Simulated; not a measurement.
## MnS: parallel and opposed starts

Wanted: the moments of MnS and the energy of each order that was tried.

Program: an electronic-structure code. Level of theory: r²SCAN with U = 1.6 eV on Mn d; plane-wave spin-polarised DFT, collinear, default PAW files, self-consistent single point. Results are calculated unless marked as measured.

In doubt: warnings of the run leave room for a lower electronic state (step 2), so energies may not be the lowest and differences between runs may mislead.

## (1) The structure

Symmetry: R-3m, No. 166, trigonal system. The conventional cell has a = 3.660 Å, b = 3.660 Å, c = 8.913 Å, α = 90.00°, β = 90.00°, γ = 120.00°. Nearest to Mn lie 6 S at 2.58 Å. Nearest to S lie 6 Mn at 2.58 Å. Farther neighbours and most contacts between anions are not listed.

## (2) Order 1, typed as ferro ++

The first start has every moment pointing the same way.

Contents of input.yaml:

```yaml
crystal:
  lattice:
    - [1.8299960137, 1.0565486912, 5.9418405555]
    - [-1.8299960137, 1.0565486912, 5.9418405555]
    - [0.0, -2.1130973823, 5.9418405555]
  atoms:
    - { symbol: Mn, position: [0.0, 0.0, 0.0], spin: 4.5 }
    - { symbol: Mn, position: [0.5, 0.5, 0.5], spin: 4.5 }
    - { symbol: S, position: [0.74999955, 0.74999955, 0.74999955] }
    - { symbol: S, position: [0.25000045, 0.25000045, 0.25000045] }
magnetization:
  spin_polarized: true
kpoints:
  mp_grid: { grid: [10, 10, 10] }
hamiltonian:
  xc: r2scan
  hubbard: { sites: [{ species: Mn, l: d, u_eff: 1.6 }] }
scf:
  occupations: { method: fermi_dirac, width: 0.1 }
checkpoint:
  write: ground.run
  compress: false
  write_wavefunctions: false
  write_every: 100000
```

Launch:

```console
> dft run input.yaml --threads 2 --pin off --max-ram 5120MiB --backend cpu --events-out ev --progress --plain --runs-dir out
```

Numbers of over 12 decimals in the logs are rounded to 6 here.

The program printed:

```text
Warning: the atoms were moved onto the symmetric positions of the space group found under crystal.symmetry.tolerance 1.0e-5 (fractional; no operation is sought that the atoms, as they stand in a round, miss by more than twice it, and no atom is moved by as much as it), and the run uses the moved positions. Before a round's move an operation carried an atom to 1.60e-5 Å from where it should land, the largest such dist [...]
basis.fft_grid_basis auto: the FFT boxes are laid along the combinations [[1, 0, -1], [0, 1, -1], [0, 0, 1]] of the cell's own vectors, 3.660, 3.660 and 6.306 Å long. The dense box has 27×27×48 points. Along the cell's own vectors, as sized, it would have 48×48×48, 3.16 times as many. Of the 24 symmetry operations that the crystal satisfies within crystal.symmetry.tolerance (time reversal apart; of a slab, those that [...]
Mn: projections on atomic orbitals take those of the free atom [Ne] 3s2 3p6 3d5 4s2, of charge +0.00 (hamiltonian.pseudopotentials.projection_atoms); the dataset's partial waves leave at most 9.0e-7 of an orbital's norm unspanned inside its sphere
S: projections on atomic orbitals take those of the free atom [Ne] 3s2 3p4, of charge +0.00 (hamiltonian.pseudopotentials.projection_atoms); the dataset's partial waves leave at most 1.6e-7 of an orbital's norm unspanned inside its sphere
Engine: dft, aarch64-unknown-linux-gnu
Pseudopotentials: kind: paw
Pseudopotential: Mn, paw, valence charge 15, recommended cutoff 500 eV (meta_gga), Mn.paw
Pseudopotential: S, paw, valence charge 6, recommended cutoff 500 eV (meta_gga), S.paw
Functional definition: r2SCAN
  parameter k0 = 0.174
  parameter k1 = 0.065
  parameter a1 = 4.9479
  exchange = r2scan_x(k0 = k0, k1 = k1, a1 = a1)
  correlation = r2scan_c
Crystal: 4 atoms, lattice volume = 68.931 Å³
Basis set: ecut = 500 eV, 1767 PW (Γ), FFT grids on a1−a3, a2−a3, a3, exchange–correlation on 108×108×192 points (64 copies of the dense FFT grid, shifted against one another)
Bands: 31, of which v1, the nominal top of the filled ones, is band 21 counted from 1 (20 counted from 0)
Symmetry: 24 space group operations
Space group: R-3m (ITA 166), of the structure as read, at distance tolerance 4.1e-5 Å
Magnetic group: BNS 166.97 (UNI 1327), of the structure as read, at distance tolerance 4.1e-5 Å
k-points: 116 of 1000
Non-local potential: Mn, projectors of the file, l = 0: 3, l = 1: 2, l = 2: 3, l = 3: 1
Non-local potential: S, projectors of the file, l = 0: 2, l = 1: 2, l = 2: 2
PAW form: soft (Blöchl's): semilocal exchange-correlation on the pseudo side does not see the compensation charge
PAW frozen core: Mn, regenerated for the run's functional (the file was generated under x = pbe(κ = 0.804, μ = 0.219515), c = pbe(β = 0.066725))
PAW frozen core: S, regenerated for the run's functional (the file was generated under x = pbe(κ = 0.804, μ = 0.219515), c = pbe(β = 0.066725))
PAW one-centre angular grid: Mn, 590 points (default); XC on 160 Gauss nodes
PAW one-centre angular grid: S, 302 points (default); XC on 160 Gauss nodes
Initial density: superposition of atomic densities (chi_scale 0.1, normalization cell, long waves kept (reshape's long-wave potential 0.00 eV rms))
Starting moments: Σ|m| = 9 μB on 2 of 4 sites
Initial wavefunctions: pseudopotential atomic-orbital guess
Functional: x = r2scan, c = r2scan; τ floored in thin density (d = 2e-4 eV/Å³)
SCF iter   1: F=—  HF=-9621.970895 eV  |F-HF|=—  |Δ(HF+E_count)|=         —  Δρ=6.65e-2 (↑6.65e-2 ↓3.38e-2)  dr2=4.95e0  dr2_τ=5.17e-2  dr2_m=3.52e-1  M=9.707 μB ∫|m|=9.707 μB  β_m=1.00  ethr=3.10e-3  ⟨swp⟩=5.0  Hψ=27076  notcnv=0
preconditioner: auto → Kerker (q_TF=auto, 2.512 Å⁻¹)  [metal: Δε(μ)=0.010 eV  Ē_g=9.620 eV  σ=0.100 eV  W_gap=0.02  n_scr=22 (ndim 8)  ℏωp=22.8 eV  f_vac=0.000  D(μ)=1.27/eV (n_scr^D=2)]
spin=Collinear: Kerker preconditioning applied to the charge; magnetization (m = ρ↑ − ρ↓) channel mixes plain (no charge-response kernel on spin).
SCF iter   2: F=—  HF=-9622.291328 eV  |F-HF|=—  |Δ(HF+E_count)|=   3.20e-1  Δρ=3.22e-2 (↑3.22e-2 ↓1.29e-2)  dr2=1.04e0  dr2_τ=2.12e-2  dr2_m=1.02e-1  M=9.960 μB ∫|m|=9.960 μB  β_m=1.00  ethr=3.10e-3  ⟨swp⟩=2.5  Hψ=16443  notcnv=0  defer=276  κ⁻¹=1.0e0(r=1)
SCF iter   3: F=—  HF=-9622.525836 eV  |F-HF|=—  |Δ(HF+E_count)|=   2.35e-1  Δρ=1.01e-2 (↑1.01e-2 ↓7.76e-3)  dr2=1.77e-1  dr2_τ=4.10e-3  dr2_m=5.99e-3  M=9.987 μB ∫|m|=9.987 μB  β_m=1.00  ethr=2.46e-3  ⟨swp⟩=2.6  Hψ=11625  notcnv=0  defer=276  κ⁻¹=7.6e-3(r=2)
SCF iter   4: F=—  HF=-9622.877375 eV  |F-HF|=—  |Δ(HF+E_count)|=   3.52e-1  Δρ=7.22e-3 (↑7.22e-3 ↓4.42e-3)  dr2=5.93e-2  dr2_τ=4.91e-4  dr2_m=3.12e-3  M=9.992 μB ∫|m|=9.992 μB  β_m=1.00  ethr=4.21e-4  ⟨swp⟩=2.5  Hψ=14383  notcnv=0  defer=264  κ⁻¹=4.4e-4(r=3)
SCF iter   5: F=—  HF=-9623.051348 eV  |F-HF|=—  |Δ(HF+E_count)|=   1.74e-1  Δρ=2.30e-3 (↑1.40e-3 ↓2.30e-3)  dr2=5.21e-3  dr2_τ=4.26e-4  dr2_m=6.93e-4  M=9.993 μB ∫|m|=9.993 μB  β_m=1.20  ethr=1.41e-4  ⟨swp⟩=2.0  Hψ=13054  notcnv=0  defer=260
Mixer restart at iter 5: flushing history
spin-set hold released at iteration 5 (site moments contracting): the magnetisation degrees of freedom join the quasi-Newton model from the next iteration; the mixer history was flushed
SCF iter   6: F=—  HF=-9623.095451 eV  |F-HF|=—  |Δ(HF+E_count)|=   4.41e-2  Δρ=1.62e-3 (↑1.62e-3 ↓1.33e-3)  dr2=4.71e-3  dr2_τ=8.77e-5  dr2_m=1.24e-4  M=9.993 μB ∫|m|=9.994 μB  β_m=1.20  ethr=1.24e-5  ⟨swp⟩=2.0  Hψ=12578  notcnv=0  defer=260  κ⁻¹=1.0e0(r=1)
SCF iter   7: F=—  HF=-9623.135271 eV  |F-HF|=—  |Δ(HF+E_count)|=   3.98e-2  Δρ=1.19e-3 (↑9.72e-4 ↓1.19e-3)  dr2=2.87e-3  dr2_τ=5.18e-5  dr2_m=1.43e-5  M=9.994 μB ∫|m|=9.994 μB  β_m=1.20  ethr=1.12e-5  ⟨swp⟩=2.0  Hψ=7396  notcnv=0  defer=260  κ⁻¹=2.5e-1(r=2)
SCF iter   8: F=—  HF=-9623.154484 eV  |F-HF|=—  |Δ(HF+E_count)|=   1.92e-2  Δρ=4.53e-4 (↑4.53e-4 ↓2.30e-4)  dr2=1.00e-4  dr2_τ=7.23e-6  dr2_m=3.41e-5  M=9.995 μB ∫|m|=9.995 μB  β_m=1.20  ethr=6.84e-6  ⟨swp⟩=2.0  Hψ=13361  notcnv=0  defer=260  κ⁻¹=1.1e-2(r=3)
SCF iter   9: F=—  HF=-9623.160192 eV  |F-HF|=—  |Δ(HF+E_count)|=   5.71e-3  Δρ=2.87e-4 (↑2.87e-4 ↓2.04e-4)  dr2=7.99e-5  dr2_τ=1.13e-6  dr2_m=1.96e-6  M=9.994 μB ∫|m|=9.994 μB  β_m=1.20  ethr=2.39e-7  ⟨swp⟩=2.0  Hψ=12006  notcnv=0  defer=255  κ⁻¹=2.5e-3(r=4)
SCF iter  10: F=—  HF=-9623.160652 eV  |F-HF|=—  |Δ(HF+E_count)|=   4.60e-4  Δρ=1.93e-4 (↑1.93e-4 ↓1.50e-4)  dr2=4.36e-5  dr2_τ=5.57e-7  dr2_m=8.27e-7  M=9.994 μB ∫|m|=9.994 μB  β_m=1.20  ethr=1.90e-7  ⟨swp⟩=2.0  Hψ=7612  notcnv=0  defer=255  κ⁻¹=1.1e-3(r=5)
SCF iter  11: F=—  HF=-9623.160845 eV  |F-HF|=—  |Δ(HF+E_count)|=   1.93e-4  Δρ=4.15e-5 (↑3.67e-5 ↓4.15e-5)  dr2=3.58e-6  dr2_τ=3.10e-8  dr2_m=5.65e-8  M=9.994 μB ∫|m|=9.994 μB  β_m=1.20  ethr=1.04e-7  ⟨swp⟩=2.0  Hψ=11771  notcnv=0  defer=255  κ⁻¹=7.1e-5(r=6)
SCF iter  12: F=—  HF=-9623.160846 eV  |F-HF|=—  |Δ(HF+E_count)|=   1.20e-6  Δρ=2.92e-5 (↑2.83e-5 ↓2.92e-5)  dr2=1.65e-6  dr2_τ=2.57e-8  dr2_m=2.57e-9  M=9.994 μB ∫|m|=9.994 μB  β_m=1.20  ethr=8.52e-9  ⟨swp⟩=2.7  Hψ=9662  notcnv=0  defer=256  κ⁻¹=4.0e-5(r=7)
SCF iter  13: F=—  HF=-9623.160846 eV  |F-HF|=—  |Δ(HF+E_count)|=   2.15e-7  Δρ=1.26e-5 (↑8.15e-6 ↓1.26e-5)  dr2=1.36e-7  dr2_τ=6.41e-9  dr2_m=1.09e-8  M=9.994 μB ∫|m|=9.994 μB  β_m=1.20  ethr=3.93e-9  ⟨swp⟩=2.0  Hψ=11827  notcnv=0  defer=256  κ⁻¹=1.4e-5(r=8)
SCF iter  14: F=—  HF=-9623.160849 eV  |F-HF|=—  |Δ(HF+E_count)|=   3.48e-6  Δρ=5.90e-6 (↑5.90e-6 ↓4.31e-6)  dr2=3.62e-8  dr2_τ=7.66e-10  dr2_m=1.40e-9  M=9.994 μB ∫|m|=9.994 μB  β_m=1.20  ethr=2.38e-10  ⟨swp⟩=3.0  Hψ=17409  notcnv=0  κ⁻¹=5.4e-6(r=8)
SCF iter  15: F=—  HF=-9623.160849 eV  |F-HF|=—  |Δ(HF+E_count)|=   3.78e-8  Δρ=3.54e-6 (↑3.54e-6 ↓2.22e-6)  dr2=1.10e-8  dr2_τ=3.06e-10  dr2_m=5.07e-10  M=9.994 μB ∫|m|=9.994 μB  β_m=1.20  ethr=8.63e-11  ⟨swp⟩=2.5  Hψ=13411  notcnv=0  κ⁻¹=4.9e-7(r=8)
SCF iter  16: F=-9623.160849 eV  HF=-9623.160849 eV  |F-HF|=7.82e-9  |Δ(HF+E_count)|=   3.61e-8  Δρ=9.91e-7 (↑9.91e-7 ↓9.60e-7)  dr2=1.10e-9  dr2_τ=4.71e-11  dr2_m=5.47e-11  M=9.994 μB ∫|m|=9.994 μB  ethr=2.62e-11  ⟨swp⟩=2.5  Hψ=13815  notcnv=0
SCF 1 converged in 16 iterations: F = -9623.160849 eV  dr2 = 1.10e-9
  greatest PAW one-centre occupation: 1.005 electrons in one spin orbital (limit 2), on the Mn atom at site 1 (counted from 0), in its partial waves of l = 1
WARN: an SCF from antiferromagnetic starting moments (-4.56, 4.56, 0.00, 0.00 Bohr magnetons, atom by atom) was not made, by what the run has read of turns of its moments that order reads lower: the deck asks for what bars it, or types moments that do (magnetization.spin_polarized, in the input reference, names some of the keys), or the run goes by scf.lower_state_search: light, the default, which as a rule tries one only behind a close that has lost an order of both signs, or on which an open d or half-filled 4f shell of a PAW file has lost a moment that was set nearer to Hund's than to what is left; [rest of the remark cut]
this state was not tested for a lower state beside it, because the mixer in use, unlike msr1, does not test its closes by its own steps (another_mixer; see scf.mixing.algorithm and scf.lower_state_search)
SCF converged after 16 iterations
Magnetization: 9.9943 μB (25.9972 up, 16.0028 down)
Absolute magnetization: 9.9944 μB (∫|ρ↑−ρ↓|, with the PAW one-centre terms)
Spin contamination: 0.0227 ħ² per cell (⟨S²⟩ above its minimum at these occupations)
Per-site moments (μB) at R_I (Å): [(4.484802, 1.065478), (4.484802, 1.065478), (0.157407, 1.065478), (0.157407, 1.065478)]
Free energy (F): -9623.160849 eV
Harris-Foulkes:  -9623.160849 eV  (|F-HF|=7.82e-9)
Internal energy: -9623.158267 eV  (E = F + TS)
E sigma→0 (E₀):  -9623.159558 eV
Entropy (-TS):   -0.002582 eV (-0.646 meV/atom)
Fermi energy:    10.885108 eV
--- Per-component energies (eV) ---
  E_band       = -633.896852
  E_kinetic    = 813.366261
  E_local      = -4865.535889  (includes V_loc(G=0)·N_el)
  E_nonlocal   = 568.881296
  E_hartree    = 1998.861082
  E_xc         = -398.966338
  E_vxc        = -505.032036  (∫ρ·V_xc dr)
  E_hubbard    = 0.488195  (on-site DFT+U / exact-exchange correction)
  E_vhub       = -7.471461  (the Hubbard potential's part of the band-sum identity)
  E_paw        = -3857.124733  (= ΣΔE_a)
  E_vpaw       = -665.923656  (= ΣTr[D̂ρ^β])
  E_aug_tail   = -0.000007  (compensation charges beyond the density's cutoff)
  E_vtau       = 30.097581  (kinetic-family band-sum trace: ∫τ·v_τ [+ j·A + Jᵃ·Aᵃ] dr)
  E_ewald      = -3882.342514
  E_core_change = -0.785620  (= ΣΔE_core)
  E_smearing   = -0.002582  (= −TS)
  E_closure    = 0.000000  (closes the sum)
  Σ components = -9623.160849   (vs F -9623.160849, Δ=0.00e0)
Occupation matrices written to <dir>
```

Run time: 47 s. Hardware: 2 threads of Arm Neoverse V1, shared host; peak memory 0.89 GiB; 88 s of CPU time.

Reading the cycles: dr2 is the Hartree energy of the density residual (eV), the measure of convergence; HF is the Harris–Foulkes estimate of the energy, which meets the free energy F at convergence.

Site moment by atom:

```tsv
atom	site moment (μB)
Mn1	4.48
Mn2	4.48
S3	0.16
S4	0.16
```

The run ends ferromagnetic, with moments up to 4.48 μB.

## (3) Order 2, typed as antiferro q=(0,1/2,1/2) +−+−

Wavevectors q are in fractions of the reciprocal vectors of the first cell as typed.

Opposed moments come next; the k mesh has the same density, so that energies compare.

The shells start from the occupation matrices of the lowest run so far, in the hope that the orders share one orbital state.

The cell is doubled to 8 atoms to hold this order.

Contents of input.yaml:

```yaml
crystal:
  lattice:
    - [1.8299960137, 1.0565486912, 5.9418405555]
    - [-3.6599920274, 2.1130973824, 11.883681111]
    - [-1.8299960137, -1.0565486911, 11.883681111]
  atoms:
    - { symbol: Mn, position: [0.0, 0.0, 0.0], spin: 4.5 }
    - { symbol: Mn, position: [0.0, 0.5, 0.0], spin: -4.5 }
    - { symbol: Mn, position: [0.5, 0.0, 0.5], spin: 4.5 }
    - { symbol: Mn, position: [0.5, 0.5, 0.5], spin: -4.5 }
    - { symbol: S, position: [0.74999955, 0.0, 0.74999955] }
    - { symbol: S, position: [0.74999955, 0.5, 0.74999955] }
    - { symbol: S, position: [0.25000045, 0.0, 0.25000045] }
    - { symbol: S, position: [0.25000045, 0.5, 0.25000045] }
magnetization:
  spin_polarized: true
kpoints:
  mp_grid: { grid: [10, 5, 10] }
hamiltonian:
  xc: r2scan
  hubbard:
    occupation_matrices:
      a0_more:
        matrix:
          - [0.9978, 0.0, 0.0, 0.0, 0.0]
          - [0.0, 0.9927, 0.0, 0.0, 0.0036]
          - [0.0, 0.0, 0.9927, 0.0036, 0.0]
          - [0.0, 0.0, 0.0036, 0.9952, 0.0]
          - [0.0, 0.0036, 0.0, 0.0, 0.9952]
      a0_less:
        matrix:
          - [0.0281, 0.0, 0.0, 0.0, 0.0]
          - [0.0, 0.0831, 0.0, 0.0, -0.0392]
          - [0.0, 0.0, 0.0831, -0.0392, 0.0]
          - [0.0, 0.0, -0.0392, 0.0559, 0.0]
          - [0.0, -0.0392, 0.0, 0.0, 0.0559]
      a1_more:
        matrix:
          - [0.9978, 0.0, 0.0, 0.0, 0.0]
          - [0.0, 0.9927, 0.0, 0.0, 0.0036]
          - [0.0, 0.0, 0.9927, 0.0036, 0.0]
          - [0.0, 0.0, 0.0036, 0.9952, 0.0]
          - [0.0, 0.0036, 0.0, 0.0, 0.9952]
      a1_less:
        matrix:
          - [0.0281, 0.0, 0.0, 0.0, 0.0]
          - [0.0, 0.0831, 0.0, 0.0, -0.0392]
          - [0.0, 0.0, 0.0831, -0.0392, 0.0]
          - [0.0, 0.0, -0.0392, 0.0559, 0.0]
          - [0.0, -0.0392, 0.0, 0.0, 0.0559]
    sites:
      - { site: 0, l: d, u_eff: 1.6, starting_ns: [{ spin: up, occupation_matrix: a0_more }, { spin: down, occupation_matrix: a0_less }] }
      - { site: 1, l: d, u_eff: 1.6, starting_ns: [{ spin: up, occupation_matrix: a0_less }, { spin: down, occupation_matrix: a0_more }] }
      - { site: 2, l: d, u_eff: 1.6, starting_ns: [{ spin: up, occupation_matrix: a1_more }, { spin: down, occupation_matrix: a1_less }] }
      - { site: 3, l: d, u_eff: 1.6, starting_ns: [{ spin: up, occupation_matrix: a1_less }, { spin: down, occupation_matrix: a1_more }] }
scf:
  occupations: { method: fermi_dirac, width: 0.1 }
  lower_state_search: "off"
checkpoint:
  write: ground.run
  compress: false
  write_wavefunctions: false
  write_every: 100000
output:
  write_density: true
  write_potential: true
  elf: true
  volumetric_format: npy
```

The program printed:

```text
[...]
Crystal: 8 atoms, lattice volume = 137.861 Å³
Basis set: ecut = 500 eV, 3507 PW (Γ), FFT grids on a1, −2a1+a2, −a2+a3, exchange–correlation on 192×216×108 points (64 copies of the dense FFT grid, shifted against one another)
Bands: 62, of which v1, the nominal top of the filled ones, is band 42 counted from 1 (41 counted from 0)
Symmetry: 8 space group operations
[...]
k-points: 156 of 500
[...]
Starting moments: Σ|m| = 18 μB on 4 of 8 sites
Starting magnetic order: antiferromagnet; a translation exchanges its spin sublattices: spin-degenerate at every k-point
[...]
SCF iter   1: F=-19239.692287 eV  HF=-19244.257284 eV  |F-HF|=4.56e0  |Δ(HF+E_count)|=         —  Δρ=5.29e-2 (↑5.29e-2 ↓5.29e-2)  dr2=1.01e1  dr2_τ=1.01e-1  dr2_m=6.77e-1  M=0.000 μB ∫|m|=18.586 μB  β_m=1.00  ethr=3.10e-3  ⟨swp⟩=5.1  Hψ=33148  notcnv=0  defer=161
[...]
SCF iter   2: F=-19245.408580 eV  HF=-19244.705344 eV  |F-HF|=7.03e-1  |Δ(HF+E_count)|=   4.48e-1  Δρ=2.41e-2 (↑2.41e-2 ↓2.41e-2)  dr2=2.05e0  dr2_τ=4.23e-2  dr2_m=1.83e-1  M=0.000 μB ∫|m|=19.021 μB  β_m=1.00  ethr=3.10e-3  ⟨swp⟩=3.0  Hψ=21918  notcnv=0  defer=783  κ⁻¹=1.0e0(r=1)
[...]
spin=Collinear: Resta preconditioning applied to the charge; magnetization (m = ρ↑ − ρ↓) channel mixes plain (no charge-response kernel on spin).
SCF iter   3: F=-19246.299218 eV  HF=-19245.193792 eV  |F-HF|=1.11e0  |Δ(HF+E_count)|=   4.88e-1  Δρ=8.75e-3 (↑8.75e-3 ↓8.75e-3)  dr2=3.18e-1  dr2_τ=7.91e-3  dr2_m=1.26e-2  M=0.000 μB ∫|m|=19.165 μB  β_m=1.00  ethr=2.44e-3  ⟨swp⟩=2.8  Hψ=15483  notcnv=0  defer=783  κ⁻¹=7.4e-3(r=2)
[...]
SCF iter  15: F=-19246.399374 eV  HF=-19246.399374 eV  |F-HF|=2.62e-8  |Δ(HF+E_count)|=   1.78e-7  Δρ=4.60e-7 (↑4.60e-7 ↓4.60e-7)  dr2=8.26e-10  dr2_τ=1.37e-11  dr2_m=7.91e-11  M=0.000 μB ∫|m|=19.276 μB  ethr=1.92e-12  ⟨swp⟩=3.9  Hψ=26264  notcnv=0
SCF 1 converged in 15 iterations: F = -19246.399374 eV  dr2 = 8.26e-10
[...]
SCF converged after 15 iterations
Magnetization: 0.0000 μB (42.0000 up, 42.0000 down)
Absolute magnetization: 19.2763 μB (∫|ρ↑−ρ↓|, with the PAW one-centre terms)
[...]
Per-site moments (μB) at R_I (Å): [(4.459700, 1.065478), (-4.459700, 1.065478), (4.459700, 1.065478), (-4.459700, 1.065478), (-0.052460, 1.065478), (0.052460, 1.065478), (-0.052460, 1.065478), (0.052460, 1.065478)]
Free energy (F): -19246.399374 eV
[...]
Internal energy: -19246.398767 eV  (E = F + TS)
E sigma→0 (E₀):  -19246.399070 eV
Entropy (-TS):   -0.000607 eV (-0.076 meV/atom)
Fermi energy:    11.113187 eV
[...]
--- Specified on-site occupations, and those of the state reported ---
  electrons in the specified blocks: 21.1188 specified, 21.1389 found
  site 1 (l=d) ↑: largest change of an orbital's occupation 0.0033; electrons 0.3061 specified, 0.3162 found; spectral distance 0.0057
  site 2 (l=d) ↓: largest change of an orbital's occupation 0.0033; electrons 0.3061 specified, 0.3162 found; spectral distance 0.0057
[...]
--- Band table (eV; the first three rows and the last of 312) ---
  k-point 0 ↑: bands = [... 38 lower, 8.8250, 8.8782, 10.3283, 10.5720, 11.6071, 12.1349, 12.5494, 13.0907, ... 16 higher]
  k-point 1 ↑: bands = [... 38 lower, 8.7499, 8.8768, 9.7051, 10.3838, 11.9147, 12.6109, 12.7624, 13.0701, ... 16 higher]
  k-point 2 ↑: bands = [... 38 lower, 8.4823, 8.6185, 8.9502, 9.9943, 12.5340, 13.0011, 13.1315, 13.2198, ... 16 higher]
  k-point 155 ↓: bands = [... 38 lower, 8.1219, 8.3735, 8.9406, 9.2875, 12.5034, 12.7635, 12.9888, 13.2291, ... 16 higher]
Occupation matrices written to <dir>
```

It took 2.6 min on 2 threads; peak memory 2.6 GiB; 5.1 min of CPU time.

Site moment by atom:

```tsv
atom	site moment (μB)
Mn1	4.46
Mn2	-4.46
Mn3	4.46
Mn4	-4.46
S5	-0.05
S6	0.05
S7	-0.05
S8	0.05
```

The run ends antiferromagnetic, with moments up to 4.46 μB, 9.71 meV an atom below the first run in free energy.

(Continued in part 2 of 2.)

[Logs and program files are shortened in this print: banners, set-up blocks, solver, clock and traceback lines can be left out without a mark of their own.]

[Logs are printed without paths, hosts, clocks, repeated set-up lines and the standing remarks that a program may print on its own settings, such as how far it seeks lower states.]

[Hosts, paths, dates, database ids (printed as entryN), source tags and the programs' standing remarks are cut or masked in the printed files.]

[Where a cell is said to come from a database of computed structures, the database is the Materials Project.]
